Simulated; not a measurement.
**Charge state 0 of V_F in LiF (Fm-3m)**

How does the lattice of LiF (Fm-3m) respond to V_F at charge 0, and which states lie at the filling edge? The model is a cell of 96 host atoms with 1 F taken out.

Calculated with an electronic-structure code; plane-wave PAW DFT, PBEsol; relaxation and single points of a defect supercell.

### 1. Starting point

The cell holds 95 atoms: 48 Li and 47 F. Cell: a = 8.499 Å, b = 11.332 Å, c = 11.332 Å, α = 60.0°, β = 60.0°, γ = 60.0°. It derives from LiF (space group Fm-3m). Nearest the centre at fractional (0.500, 0.625, 0.375): Li90 at 2.00 Å, Li60 at 2.00 Å, Li58 at 2.00 Å, Li52 at 2.00 Å, Li82 at 2.00 Å, Li84 at 2.00 Å, F59 at 2.83 Å, F28 at 2.83 Å.

Known beforehand: the electronic dielectric constant, 2.09, and the static one, 9.46, from a response run on this crystal (DFPT, PBEsol) at that run's own cell.

The cell's shortest repeat is 8.5 Å.

The total moment is held at 1 μB.

### 2. Relaxing the atoms, PBEsol

Random displacements of about 0.05 Å break the site symmetry at the start, so that the relaxation can reach a distorted minimum if there is one. Forces are taken at one point at (¼, ¼, ¼). The electron count is odd, so at least one spin is unpaired; this run locks the moment at 1 μB.

File q0_M1.relax/input.yaml:

```yaml
crystal:
  lattice:
    - [0.0, 6.00988155, 6.00988155]
    - [8.0131754, 0.0, 8.0131754]
    - [8.0131754, 8.0131754, 0.0]
  atoms:
    - { symbol: Li, position: [0.0, 0.0, 0.0] }
    - { symbol: F, position: [0.16666667, 0.125, 0.125] }
    - { symbol: Li, position: [0.0, 0.0, 0.25] }
[... 1 atom line left out ...]
    - { symbol: Li, position: [0.0, 0.0, 0.5] }
[... 5 atom lines left out ...]
    - { symbol: Li, position: [0.0, 0.25, 0.25] }
[... 1 atom line left out ...]
    - { symbol: Li, position: [0.0, 0.25, 0.5] }
    - { symbol: F, position: [0.16666667, 0.375, 0.625] }
[... 2 atom lines left out ...]
    - { symbol: Li, position: [0.0, 0.5, 0.0] }
[... 1 atom line left out ...]
    - { symbol: Li, position: [0.0, 0.5, 0.25] }
    - { symbol: F, position: [0.16666667, 0.625, 0.375] }
[... 1 atom line left out ...]
    - { symbol: F, position: [0.16666667, 0.625, 0.625] }
    - { symbol: Li, position: [0.0, 0.5, 0.75] }
[... 2 atom lines left out ...]
    - { symbol: F, position: [0.16666667, 0.875, 0.125] }
[... 1 atom line left out ...]
    - { symbol: F, position: [0.16666667, 0.875, 0.375] }
    - { symbol: Li, position: [0.0, 0.75, 0.5] }
    - { symbol: F, position: [0.16666667, 0.875, 0.625] }
[... 4 atom lines left out ...]
    - { symbol: Li, position: [0.33333333, 0.0, 0.25] }
[... 1 atom line left out ...]
    - { symbol: Li, position: [0.33333333, 0.0, 0.5] }
[... 6 atom lines left out ...]
    - { symbol: F, position: [0.5, 0.375, 0.375] }
    - { symbol: Li, position: [0.33333333, 0.25, 0.5] }
    - { symbol: F, position: [0.5, 0.375, 0.625] }
    - { symbol: Li, position: [0.33333333, 0.25, 0.75] }
[... 2 atom lines left out ...]
    - { symbol: F, position: [0.5, 0.625, 0.125] }
    - { symbol: Li, position: [0.33333333, 0.5, 0.25] }
    - { symbol: Li, position: [0.33333333, 0.5, 0.5] }
    - { symbol: F, position: [0.5, 0.625, 0.625] }
    - { symbol: Li, position: [0.33333333, 0.5, 0.75] }
[... 1 atom line left out ...]
    - { symbol: Li, position: [0.33333333, 0.75, 0.0] }
    - { symbol: F, position: [0.5, 0.875, 0.125] }
    - { symbol: Li, position: [0.33333333, 0.75, 0.25] }
    - { symbol: F, position: [0.5, 0.875, 0.375] }
    - { symbol: Li, position: [0.33333333, 0.75, 0.5] }
[... 1 atom line left out ...]
    - { symbol: Li, position: [0.33333333, 0.75, 0.75] }
[... 1 atom line left out ...]
    - { symbol: Li, position: [0.66666667, 0.0, 0.0] }
[... 8 atom lines left out ...]
    - { symbol: F, position: [0.83333333, 0.375, 0.125] }
[... 1 atom line left out ...]
    - { symbol: F, position: [0.83333333, 0.375, 0.375] }
    - { symbol: Li, position: [0.66666667, 0.25, 0.5] }
    - { symbol: F, position: [0.83333333, 0.375, 0.625] }
[... 3 atom lines left out ...]
    - { symbol: F, position: [0.83333333, 0.625, 0.125] }
    - { symbol: Li, position: [0.66666667, 0.5, 0.25] }
    - { symbol: F, position: [0.83333333, 0.625, 0.375] }
    - { symbol: Li, position: [0.66666667, 0.5, 0.5] }
[... 1 atom line left out ...]
    - { symbol: Li, position: [0.66666667, 0.5, 0.75] }
[... 1 atom line left out ...]
    - { symbol: Li, position: [0.66666667, 0.75, 0.0] }
    - { symbol: F, position: [0.83333333, 0.875, 0.125] }
    - { symbol: Li, position: [0.66666667, 0.75, 0.25] }
[... 1 atom line left out ...]
    - { symbol: Li, position: [0.66666667, 0.75, 0.5] }
[... 2 atom lines left out ...]
    - { symbol: F, position: [0.83333333, 0.875, 0.875] }
  host:
    repeats: [3, 4, 4]
    atoms:
      - { symbol: Li, position: [0.0, 0.0, 0.0] }
      - { symbol: F, position: [0.5, 0.5, 0.5] }
basis:
  ecutwfc: 420
  xc_grid: 2
hamiltonian:
  xc: pbesol
  pseudopotentials: { kind: paw, paw: { folder: soft_1 }, xc_functional: pbe }
kpoints:
  mp_grid: { grid: [1, 1, 1], shift: [0.25, 0.25, 0.25] }
magnetization:
  spin_polarized: true
  initial_magnetization: 1
  spin_locking: { lock_magnetization: hard }
scf:
  occupations: { method: fixed }
  max_iter: 60
output:
  forces: true
  charged_corrections:
    epsilon: 2.09
    static_epsilon: 9.46
    defect_position: [0.5, 0.625, 0.375]
relax:
  f_tol: 0.02
  max_steps: 80
  random_displacement: { amplitude: 0.05, seed: 1966 }
checkpoint:
  write: "../q0_M1.relax.run"
  compress: false
  write_wavefunctions: true
  write_every: 100000
```

Started as:

```sh
$ dft run input.yaml --threads 4 --pin off --max-ram 7536MiB --backend cpu --events-out ev --progress --plain --runs-dir out
```

Numbers of over 12 decimals in the logs are rounded to 6 here.

What it wrote:

```text
[... repeated set-up lines and file paths are left out, and long positions are rounded to six places ...]
Engine: dft, aarch64-unknown-linux-gnu
Pseudopotentials: kind: paw
Pseudopotential: Li, paw, valence charge 3, recommended cutoff 420 eV (normal), soft_1/Li.paw
Pseudopotential: F, paw, valence charge 7, recommended cutoff 420 eV (normal), soft_1/F.paw
Functional definition: PBEsol
  exchange = pbesol_x
  correlation = pbesol_c
Crystal: 95 atoms, lattice volume = 771.801 Å³
Basis set: ecut = 420 eV, 15053 PW (Γ), exchange–correlation on 120×160×160 points (8 copies of the dense FFT grid, shifted against one another)
Bands: 332, of which v1, the nominal top of the filled ones, is band 237 counted from 1 (236 counted from 0)
Symmetry: 1 space group operations
k-points: 1
Non-local potential: Li, projectors of the file, l = 0: 3, l = 1: 2, l = 2: 1
Non-local potential: F, projectors of the file, l = 0: 2, l = 1: 2, l = 2: 1
PAW form: soft (Blöchl's): semilocal exchange-correlation on the pseudo side does not see the compensation charge
PAW frozen core: F, regenerated for the run's functional, and the local potential with it (the file was generated under x = pbe(κ = 0.804, μ = 0.219515), c = pbe(β = 0.066725))
PAW one-centre angular grid: Li, 110 points (default); XC on 64 Gauss nodes
PAW one-centre angular grid: F, 110 points (default); XC on 64 Gauss nodes
Initial density: superposition of atomic densities (chi_scale 0.1, normalization cell, long waves kept (reshape's long-wave potential 0.35 eV rms))
Starting moments: Σ|m| = 1 μB on 95 of 95 sites
Initial wavefunctions: pseudopotential atomic-orbital guess
Functional: x = pbesol(κ = 0.804, μ = 0.123457), c = pbesol(β = 0.046)
SCF iter   1: F=—  HF=-47506.268916 eV  |F-HF|=—  |Δ(HF+E_count)|=         —  Δρ=3.31e-2 (↑3.19e-2 ↓3.31e-2)  dr2=1.91e1  dr2_m=9.35e-2  M=1.000 μB ∫|m|=1.035 μB  β_m=0.30  ethr=3.10e-3  ⟨swp⟩=5.0  Hψ=1966  notcnv=0  defer=182
preconditioner: auto → Resta (q_TF=auto, 2.514 Å⁻¹)  ε∞=2.7  [insulator: Δε(μ)=3.931 eV  Ē_g=19.904 eV  n_scr=206 (ndim 8)  ℏωp=26.0 eV  f_vac=0.000  ε∞_Penn≈2.7]
spin=Collinear: Resta preconditioning applied to the charge; magnetization (m = ρ↑ − ρ↓) channel mixes plain (no charge-response kernel on spin).
SCF iter   2: F=—  HF=-47506.939875 eV  |F-HF|=—  |Δ(HF+E_count)|=   6.71e-1  Δρ=2.20e-2 (↑2.09e-2 ↓2.20e-2)  dr2=8.11e0  dr2_m=4.99e-2  M=1.000 μB ∫|m|=1.028 μB  β_m=0.54  ethr=3.10e-3  ⟨swp⟩=2.0  Hψ=689  notcnv=0  defer=182
SCF iter   3: F=—  HF=-47509.575210 eV  |F-HF|=—  |Δ(HF+E_count)|=    2.64e0  Δρ=6.56e-3 (↑6.38e-3 ↓6.56e-3)  dr2=8.79e-1  dr2_m=2.99e-3  M=1.000 μB ∫|m|=1.016 μB  β_m=0.61  ethr=1.72e-3  ⟨swp⟩=3.5  Hψ=1197  notcnv=0  defer=181
SCF iter   4: F=—  HF=-47509.701572 eV  |F-HF|=—  |Δ(HF+E_count)|=   1.26e-1  Δρ=1.13e-3 (↑1.07e-3 ↓1.13e-3)  dr2=1.69e-2  dr2_m=2.05e-4  M=1.000 μB ∫|m|=1.014 μB  β_m=0.81  ethr=1.86e-4  ⟨swp⟩=3.5  Hψ=971  notcnv=0  defer=185
SCF iter   5: F=—  HF=-47509.741643 eV  |F-HF|=—  |Δ(HF+E_count)|=   4.01e-2  Δρ=3.67e-4 (↑3.66e-4 ↓3.67e-4)  dr2=2.34e-3  dr2_m=4.92e-6  M=1.000 μB ∫|m|=1.011 μB  β_m=0.71  ethr=3.56e-6  ⟨swp⟩=3.5  Hψ=907  notcnv=0  defer=187
SCF iter   6: F=—  HF=-47509.742243 eV  |F-HF|=—  |Δ(HF+E_count)|=   6.00e-4  Δρ=9.02e-5 (↑8.94e-5 ↓9.02e-5)  dr2=1.41e-4  dr2_m=1.27e-6  M=1.000 μB ∫|m|=1.011 μB  β_m=0.70  ethr=4.94e-7  ⟨swp⟩=2.5  Hψ=1042  notcnv=0  defer=187
SCF iter   7: F=—  HF=-47509.742254 eV  |F-HF|=—  |Δ(HF+E_count)|=   1.16e-5  Δρ=2.01e-5 (↑2.01e-5 ↓1.92e-5)  dr2=8.45e-6  dr2_m=1.61e-7  M=1.000 μB ∫|m|=1.011 μB  β_m=0.84  ethr=2.11e-9  ⟨swp⟩=2.0  Hψ=1997  notcnv=0
SCF iter   8: F=-47509.742264 eV  HF=-47509.742264 eV  |F-HF|=2.06e-7  |Δ(HF+E_count)|=   9.87e-6  Δρ=4.97e-6 (↑4.97e-6 ↓4.70e-6)  dr2=5.55e-7  dr2_m=2.36e-9  M=1.000 μB ∫|m|=1.011 μB  ethr=1.79e-9  ⟨swp⟩=3.0  Hψ=1185  notcnv=0
SCF 1 converged in 8 iterations: F = -47509.742264 eV  dr2 = 5.55e-7
  greatest PAW one-centre occupation: 1.000 electrons in one spin orbital (limit 2), on the Li atom at site 4 (counted from 0), in its partial waves of l = 0
relax step   1: F+E_penalty+E_count = -47509.74226384 eV  Δ(F+E_penalty+E_count) = +0.000e0 eV  max|allowed force component| = 4.166e-1 eV/Å  Δτ_max = 0.0000 Å  (8 SCF iters, dr2 threshold 1.00e-5 eV, accepted)
[... the SCF cycles and remarks between the steps are left out from here to the last step ...]
relax step   2: F+E_penalty+E_count = -47510.03875493 eV  Δ(F+E_penalty+E_count) = -2.965e-1 eV  max|allowed force component| = 2.200e-1 eV/Å  Δτ_max = 0.0357 Å  (5 SCF iters, dr2 threshold 1.08e-5 eV, accepted)
relax step   3: F+E_penalty+E_count = -47510.27226306 eV  Δ(F+E_penalty+E_count) = -2.335e-1 eV  max|allowed force component| = 8.594e-3 eV/Å  Δτ_max = 0.0591 Å  (6 SCF iters, dr2 threshold 3.03e-6 eV, accepted)
iter 1 solved again at ethr=3.20e-10 eV; its pass at ethr=3.10e-3 eV (dr2=1.51e-6 eV) is discarded
SCF iter   1: F=—  HF=-47510.272264 eV  |F-HF|=—  |Δ(HF+E_count)|=         —  Δρ=9.39e-6 (↑9.30e-6 ↓9.39e-6)  dr2=1.51e-6  dr2_m=8.94e-10  M=1.000 μB ∫|m|=1.011 μB  β_m=0.30  ethr=3.20e-10  ⟨swp⟩=1.0  Hψ=1615  notcnv=0  defer=179
SCF iter   2: F=—  HF=-47510.272264 eV  |F-HF|=—  |Δ(HF+E_count)|=   1.22e-7  Δρ=4.37e-6 (↑4.28e-6 ↓4.37e-6)  dr2=3.80e-7  dr2_m=4.97e-10  M=1.000 μB ∫|m|=1.011 μB  β_m=0.42  ethr=3.19e-10  ⟨swp⟩=2.0  Hψ=673  notcnv=0  defer=179
SCF iter   3: F=-47510.272264 eV  HF=-47510.272264 eV  |F-HF|=6.38e-8  |Δ(HF+E_count)|=   1.47e-7  Δρ=1.85e-6 (↑1.82e-6 ↓1.85e-6)  dr2=9.24e-8  dr2_m=1.34e-10  M=1.000 μB ∫|m|=1.011 μB  ethr=2.11e-11  ⟨swp⟩=3.0  Hψ=1426  notcnv=0
SCF 4 converged in 3 iterations: F = -47510.272264 eV  dr2 = 9.24e-8
relax step   4: F+E_penalty+E_count = -47510.27226373 eV  Δ(F+E_penalty+E_count) = -6.670e-7 eV  max|allowed force component| = 8.532e-3 eV/Å  Δτ_max = 0.0000 Å  (3 SCF iters, accepted)
NSCF: frozen V_eff on 1 k-points
the band table was solved once a step of the walk had ended and its energy, with any forces and stress, was formed, with the checks that follow a solve (2998 applications of the Hamiltonian). They found nothing against the state; [...]
SCF converged after 3 iterations
Magnetization: 1.0000 μB (237.0000 up, 236.0000 down)
Absolute magnetization: 1.0112 μB (∫|ρ↑−ρ↓|, with the PAW one-centre terms)
Spin contamination: 0.0009 ħ² per cell (⟨S²⟩ above its minimum at these occupations)
Per-site moments (μB) at R_I (Å): [(7.340086280974866e-6, 0.824460), (6.993182427393707e-5, 0.824430), (0.000186958, 0.823568), [... 92 left out ...]
Free energy (F): -47510.272264 eV
Harris-Foulkes:  -47510.272264 eV  (|F-HF|=6.38e-8)
Internal energy: -47510.272264 eV  (E = F + TS)
E sigma→0 (E₀):  -47510.272264 eV
Fermi energy:    6.850934 (↑ 6.850934, ↓ 0.871784) eV
--- Per-component energies (eV) ---
  E_band       = -5592.457875
  E_kinetic    = 10153.972600
  E_local      = -31171.211504  (includes V_loc(G=0)·N_el)
  E_nonlocal   = 3183.149673
  E_hartree    = 10841.419809
  E_xc         = -4043.941684
  E_vxc        = -5224.328169  (∫ρ·V_xc dr)
  E_paw        = -10405.053579  (= ΣΔE_a)
  E_vpaw       = -4216.921968  (= ΣTr[D̂ρ^β])
  E_aug_tail   = 0.046445  (compensation charges beyond the density's cutoff)
  E_ewald      = -26070.648828
  E_core_change = 1.994805  (= ΣΔE_core)
  E_smearing   = -0.000000  (= −TS)
  E_closure    = -0.000000  (closes the sum)
  Σ components = -47510.272264   (vs F -47510.272264, Δ=0.00e0)
--- Forces (eV/Å), atoms counted from 1 ---
  atom   1  Li    -0.00275706     0.00322927     0.00189164
  atom   2  F      0.00412573     0.00263262     0.00125496
  [... 25 atoms left out ...]
  atom  28  F     -0.00174820     0.00474201    -0.00468032
  [... 17 atoms left out ...]
  atom  46  F      0.00163862    -0.00552085     0.00215534
  [... 5 atoms left out ...]
  atom  52  Li     0.00321005    -0.00030380    -0.00386810
  [... 4 atoms left out ...]
  atom  57  F     -0.00155927     0.00648941    -0.00649916
  atom  58  Li     0.00186176    -0.00601836     0.00040324
  atom  59  F     -0.00309636    -0.00374484    -0.00294301
  atom  60  Li     0.00853083    -0.00124901     0.00491763
  [... 21 atoms left out ...]
  atom  82  Li    -0.00830482    -0.00442660     0.00034403
  [... 1 atom left out ...]
  atom  84  Li     0.00163766     0.00666753    -0.00177181
  [... 5 atoms left out ...]
  atom  90  Li    -0.00136132    -0.00239362     0.00614561
  [... 5 atoms left out ...]
  max |Σ_I F_I| component: 8.20e-5 eV/Å
--- Band table (eV) ---
  k-point 0 ↑: bands = ["-39.2786", "-39.2554", "-39.2496", "-39.2491", [... 324 left out ...] "18.7186", "18.7218", "18.7494", "18.7562"]
  k-point 0 ↓: bands = ["-39.2773", "-39.2544", "-39.2486", "-39.2483", [... 324 left out ...] "18.7388", "18.7535", "18.7668", "18.7877"]
--- Relaxed structure (4 steps of the walk, 4 accepted, 0 SCFs on fresh bases) ---
  F+E_penalty+E_count = -47510.27226373 eV   max|allowed force component| = 8.532e-3 eV/Å
  atoms:
    - { symbol: Li, position: [0.000563, 5.729354650012598e-5, -0.000404] }
    - { symbol: F, position: [0.167408, 0.124876, 0.124477] }
    [... 25 atoms left out ...]
    - { symbol: F, position: [0.166060, 0.876022, 0.374653] }
    [... 17 atoms left out ...]
    - { symbol: F, position: [0.501097, 0.373618, 0.625758] }
    [... 5 atoms left out ...]
    - { symbol: Li, position: [0.330679, 0.496820, 0.502464] }
    [... 4 atoms left out ...]
    - { symbol: F, position: [0.500828, 0.876083, 0.123526] }
    - { symbol: Li, position: [0.330588, 0.752597, 0.246833] }
    - { symbol: F, position: [0.500998, 0.875815, 0.374804] }
    - { symbol: Li, position: [0.330284, 0.752462, 0.502764] }
    [... 21 atoms left out ...]
    - { symbol: Li, position: [0.671735, 0.496754, 0.246885] }
    [... 1 atom left out ...]
    - { symbol: Li, position: [0.671479, 0.496987, 0.502419] }
    [... 5 atoms left out ...]
    - { symbol: Li, position: [0.671366, 0.752638, 0.246999] }
    [... 5 atoms left out ...]
```

The job ended after 94 s (4 threads of Arm Neoverse V1, shared host; peak memory 3 GiB; 6.1 min of CPU time).

The steps of the relaxation:

| step | energy less that of the first step (eV) | largest force component (eV/Å) |
| --- | --- | --- |
| 1 | 0.0000 | 0.4166 |
| 2 | -0.2965 | 0.2200 |
| 3 | -0.5300 | 0.0086 |
| 4 | -0.5300 | 0.0085 |

The atoms that moved most (Å, from the sites as typed, ahead of the random displacement, the mean shift of all atoms taken out):

| atom | dx | dy | dz | length |
| --- | --- | --- | --- | --- |
| Li82 | -0.047 | 0.003 | 0.001 | 0.047 |
| Li60 | 0.046 | 0.001 | -0.002 | 0.046 |
| Li90 | 0.001 | 0.001 | 0.046 | 0.046 |
| Li84 | -0.001 | 0.045 | 0.001 | 0.045 |
| Li52 | -0.002 | 0.001 | -0.045 | 0.045 |
| Li58 | -0.001 | -0.045 | 0.001 | 0.045 |
| F75 | -0.012 | 0.010 | 0.001 | 0.016 |
| F81 | -0.010 | 0.001 | 0.010 | 0.015 |

The largest force component ends at 0.0085 eV/Å, within the tolerance of 0.02 eV/Å. The energy fell by 0.53 eV, counted from the randomly displaced start.

The atoms nearest to the centre after the run:

| atom | distance (Å) |
| --- | --- |
| Li52 | 2.045 |
| Li60 | 2.045 |
| Li58 | 2.045 |
| Li84 | 2.052 |
| Li90 | 2.053 |
| Li82 | 2.054 |
| F20 | 2.836 |
| F22 | 2.841 |
| F28 | 2.841 |
| F46 | 2.845 |
| F59 | 2.845 |
| F53 | 2.846 |
| F50 | 2.846 |
| F44 | 2.846 |
| F57 | 2.848 |
| F83 | 2.848 |

(Part 1 of 2 ends here.)

[Logs are printed without paths, hosts, clocks, repeated set-up lines and the standing remarks that a program may print on its own settings, such as how far it seeks lower states.]

[Hosts, paths, dates, database ids (printed as entryN), source tags and the programs' standing remarks are cut or masked in the printed files.]

[A defect's name tells the site on which it was built; relaxed atoms can leave that site.]

[For some hosts the program warned that the k-mesh of the response run may be too coarse for force constants and the static dielectric constant; such warnings are not shown here.]
